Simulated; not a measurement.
## ZnSe (Stilleite, F-43m): ε0 across the axis, mean against strain, fitted and tested on a withheld row

System: ZnSe (Stilleite, F-43m), 1 Zn and 1 Se in the cell. From the study “ZnSe (Stilleite, F-43m): modes against biaxial strain in the (111) plane”.

Method: DFT LDA, scalar-relativistic, plane waves, PAW; PAW set soft_1. Settings shared by all rows: cutoff 420 eV. The PAW files were made for PBE; the program adapts parts of them to the functional of the run, but their partial waves stay those of PBE, an approximation that was not tested in this session. Only the zone centre was solved, so an instability at another wavevector cannot show here.

Stress is positive in compression; energies are extrapolated to zero smearing, and E0 is that at rest; the axis is the normal of the plane; the edges not held and the atoms are relaxed in each cell.

Results; the value marked ? is withheld:

```
strain (%)  ε0 across the axis, mean
        -4                     9.372
        -3                     9.489
        -2                     9.652
        -1                     9.860
         0                    10.113
         1                         ?
         2                    10.779
         3                    11.199
         4                    11.687
```

Choose a law, fit it, and give the withheld ε0 across the axis, mean (strain = 1 %).

**Law.** No simple law fixes how ε0 follows the strain; it is smooth while the state stays the same, so a cubic is fitted. In symbols, ε0 = c0 + c1 x + c2 x² + c3 x³, x in %.

**Fit.** Least squares on 8 rows gives c0 = 10.112, c1 = 0.27905, c2 = 0.026017 and c3 = 6.4808e-4.

```
strain (%)  computed      fit  computed − fit
        -4     9.372   9.3706          0.0014
        -3     9.489   9.4915         -0.0025
        -2     9.652   9.6528         -0.0008
        -1     9.860   9.8583          0.0017
         0    10.113  10.1120          0.0010
         2    10.779  10.7794         -0.0004
         3    11.199  11.2008         -0.0018
         4    11.687  11.6859          0.0011
```

At zero strain ε0 changes by 2.76 % for each percent of strain.

**Prediction.** At strain = 1 % the law predicts 10.4177. The computed value is 10.419, 0.0013 above the prediction (under 0.1 % of it). The row lies between fitted rows, so this is an interpolation. The miss is about equal to the rms residual of the fit, 0.0015.

Measured cost of this study's runs, whether or not they are used above (LDA, ZnSe, 2 atoms, cutoff 420 eV), all on 4 threads of Arm Neoverse V2, shared host:

| run | k-mesh | runs | wall time |
| --- | --- | --- | --- |
| cell relaxation | 8×8×8 | 1 | 3.3 s |
| cell relaxation | 12×12×12 | 9 | 3.2 to 20 s each |
| DFPT phonons | 12×12×12 | 9 | 46 to 64 s each |

[Logs are printed without paths, hosts, clocks, repeated set-up lines and the standing remarks that a program may print on its own settings, such as how far it seeks lower states.]

[Hosts, paths, dates, database ids (printed as entryN), source tags and the programs' standing remarks are cut or masked in the printed files.]
